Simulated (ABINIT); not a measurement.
# AlN (P6_3mc): the gap against temperature, part 2 of 2

Aim: how phonons shift the band gap of AlN (P6_3mc), at zero temperature and above.

ABINIT 10.8.3; DFT LDA, scalar-relativistic, plane waves, PseudoDojo norm-conserving pseudopotentials.

So far, highest frequency (cm⁻¹): step 8 (interpolated phonon bands) 920. The relaxed cell has a = 3.082, c = 4.934 Å (conventional setting).

The database entry behind the starting cell differs from later determinations by our own check (inner coordinate u about 0.002 short), so it need not match the best structure at ambient conditions.

## (11) Levels on a dense mesh

The self-energy needs states at k+q for every q of the fine mesh, and a few empty bands; the higher ones come from a Sternheimer equation.

The input, nscf.abi:

```
# bands on a dense mesh
iscf -2
getden_filepath "gso_DEN"
tolwfr 1.0d-16
nbdbuf 2
prtwf 1

# basis, mesh and filling
ecut 36.0
ngkpt 16 16 8
nshiftk 1
shiftk 0.0 0.0 0.0
istwfk *1
occopt 1
nband 16
nstep 100
diemac 9.0
prtebands 0
prtgsr 0
useylm 1

# cell and atoms
acell 3*1.0 Angstrom
rprim 
    3.082212975 0.0 0.0
    -1.541106487 2.669274737 0.0
    0.0 0.0 4.933632388
ntypat 2
znucl 13 7
natom 4
typat 1 1 2 2
xred 
    1/3 2/3 -0.0009771657
    2/3 1/3 0.4990228343
    1/3 2/3 0.3809771657
    2/3 1/3 0.8809771657
pp_dirpath "./pseudo"
pseudos "Al.upf, N.upf"
```

Started as:

```
$ OMP_NUM_THREADS=1 mpirun -n 16 abinit nscf.abi > nscf.log
```

It took 11 s on 16 MPI ranks of Arm Neoverse V2, shared host.

## (12) Band edges against temperature

Fan and Debye-Waller terms are first summed on the solved q mesh alone.

The input, zpr.abi:

```
# electron-phonon self-energy
optdriver 7
eph_task 4
getwfk_filepath "nscfo_WFK"
getddb_filepath "all_DDB"
getdvdb_filepath "all_DVDB"
getpot_filepath "gso_POT"
eph_stern 1
ddb_ngqpt 4 4 2
eph_ngqpt_fine 4 4 2
eph_intmeth 1
zcut 0.1 eV
tmesh 0.0 100.0 9
gw_qprange 0
symsigma 1
eph_np_pqbks 1 16 1 1 1
dipquad 0
quadquad 0
prtphdos 0
ph_nqpath 0

# basis, mesh and filling
ecut 36.0
ngkpt 16 16 8
nshiftk 1
shiftk 0.0 0.0 0.0
istwfk *1
occopt 1
nband 14
nstep 100
diemac 9.0
prtebands 0
prtgsr 0
useylm 1

# cell and atoms
acell 3*1.0 Angstrom
rprim 
    3.082212975 0.0 0.0
    -1.541106487 2.669274737 0.0
    0.0 0.0 4.933632388
ntypat 2
znucl 13 7
natom 4
typat 1 1 2 2
xred 
    1/3 2/3 -0.0009771657
    2/3 1/3 0.4990228343
    1/3 2/3 0.3809771657
    2/3 1/3 0.8809771657
pp_dirpath "./pseudo"
pseudos "Al.upf, N.upf"
```

Started as:

```
$ OMP_NUM_THREADS=1 mpirun -n 16 abinit zpr.abi > zpr.log
```

Elapsed: 2.5 s, on 16 MPI ranks.

The program raised no error, yet the settings are not those of a careful run.

## (13) Band edges against temperature

The sum is carried to a 8×8×4 mesh with interpolated potentials, at a broadening of 0.1 eV.

Changes to zpr.abi since step 12:

```diff
@@ -9,3 +9,3 @@
 ddb_ngqpt 4 4 2
-eph_ngqpt_fine 4 4 2
+eph_ngqpt_fine 8 8 4
 eph_intmeth 1
```

Elapsed: 6.5 s, on 16 MPI ranks; 1.7 min of CPU time.

Read from the output:

```yaml
kohn_sham_gap_on_the_mesh: 4.491 eV
zero_point_shift_of_the_gap: -333 meV
shift_of_the_gap_at_300_k: -418 meV
```

At zero temperature. Terms at the band edges:

```tsv
edge	k (fractions)	Kohn-Sham level (eV)	Fan (meV)	Debye-Waller (meV)	sum (meV)	Z
valence top	0 0 0	5.967	-2442	2645	203	0.803
conduction bottom	0 0 0	10.46	-376	245	-130	0.953
```

At 0 K, on the mass shell, the valence top moves by +203 meV and the conduction bottom by -130 meV; Fan and Debye-Waller terms largely cancel.

## (14) Band edges against temperature

The sum is carried to a 16×16×8 mesh with interpolated potentials, at a broadening of 0.1 eV.

Changes to zpr.abi since step 13:

```diff
@@ -9,3 +9,3 @@
 ddb_ngqpt 4 4 2
-eph_ngqpt_fine 8 8 4
+eph_ngqpt_fine 16 16 8
 eph_intmeth 1
```

The job ended after 12 s (16 MPI ranks; 3.1 min of CPU time).

Read from the output:

```
zero-point shift of the gap : -373 meV
shift of the gap at 300 K   : -471 meV
```

At zero temperature. Terms at the band edges:

```tsv
edge	k (fractions)	Kohn-Sham level (eV)	Fan (meV)	Debye-Waller (meV)	sum (meV)	Z
valence top	0 0 0	5.967	-2436	2663	228	0.772
conduction bottom	0 0 0	10.46	-392	247	-145	0.922
```

At 0 K, on the mass shell, the valence top moves by +228 meV and the conduction bottom by -145 meV; Fan and Debye-Waller terms largely cancel.

## (15) Electron-phonon self-energy

On the same mesh the broadening is made smaller; the limit of no broadening needs ever denser meshes.

Changes to zpr.abi since step 14:

```diff
@@ -11,3 +11,3 @@
 eph_intmeth 1
-zcut 0.1 eV
+zcut 0.02 eV
 tmesh 0.0 100.0 9
```

Wall time 12 s (16 MPI ranks); 3.1 min of CPU time.

Read from the output:

- zero-point shift of the gap: -392 meV
- shift of the gap at 300 K: -499 meV

At zero temperature. Terms at the band edges:

```tsv
edge	k (fractions)	Kohn-Sham level (eV)	Fan (meV)	Debye-Waller (meV)	sum (meV)	Z
valence top	0 0 0	5.967	-2418	2663	245	0.652
conduction bottom	0 0 0	10.46	-394	247	-147	0.915
```

At 0 K, on the mass shell, the valence top moves by +245 meV and the conduction bottom by -147 meV; Fan and Debye-Waller terms largely cancel.

## (16) The sums compared

A converged shift doesn't depend on mesh or broadening.

On the mass shell; meshes finer than the solved one use interpolated potentials. Shifts by mesh:

```tsv
q mesh of the sum	broadening (eV)	shift at 0 K (meV)	shift at 300 K (meV)	CPU time (s)
4x4x2	0.1	-206	-255	37.9
8x8x4	0.1	-333	-418	101.5
16x16x8	0.1	-373	-471	185.8
16x16x8	0.02	-392	-499	185.7
```

## (17) Summary of results

| Property | Result |
| --- | --- |
| space group after relaxation | P6_3mc |
| volume per atom | 10.1 Å³ |
| highest optical zone-centre mode (no LO-TO term) | 735.9 cm⁻¹ |
| lowest optical zone-centre mode | 241.6 cm⁻¹ |
| highest mode moved by the LO-TO term | 920.3 cm⁻¹ |
| mean high-frequency dielectric constant | 4.42 |
| largest Born charge in size (third of the trace) | 2.56 e |
| mean static dielectric constant | 8.39 |
| q mesh | 4×4×2 |
| lowest mode on the q mesh (acoustic ones at the zone centre apart) | 166.6 cm⁻¹ |
| zero-point energy per atom | 98.7 meV |
| heat capacity at 300 K | 15.0 J/(mol atoms K) |
| vibrational entropy at 300 K | 10.1 J/(mol atoms K) |
| Kohn-Sham gap on the mesh | 4.49 eV |
| zero-point shift of the gap | -392 meV |
| shift of the gap at 300 K | -499 meV |
| imaginary modes on the q mesh | none |

What this shows: Electron-phonon coupling alone, on the mass shell and without the expansion of the lattice, changes the 4.49 eV Kohn-Sham gap of AlN (P6_3mc) by -392 meV at 0 K and by -499 meV at 300 K, in the last sum; the other sums gave -206, -333 and -373 meV at 0 K, so the value is not converged. At the LDA level the optical modes of AlN (P6_3mc) at the zone centre (no LO-TO term) run from 242 to 736 cm⁻¹. The base run prints -0.49 GPa, mostly the error of a finite basis; the relaxation, with a smoothed and higher cutoff, had brought the cell to rest. Along the directions run, the highest mode that the macroscopic field moves lies at 920 cm⁻¹. Lattice motion raises the mean dielectric constant from 4.421 to 8.387. The Born charge of Al is 2.562 e against a formal charge of +3, somewhat under it. These are harmonic frequencies at zero temperature: anharmonic shifts and linewidths and thermal expansion are left out.

[Host names and launcher messages were left out of these logs when they were recorded.]

[Logs are printed without paths, hosts, clocks, repeated set-up lines and the standing remarks that a program may print on its own settings, such as how far it seeks lower states.]

[Hosts, paths, dates, database ids (printed as entryN), source tags and the programs' standing remarks are cut or masked in the printed files.]
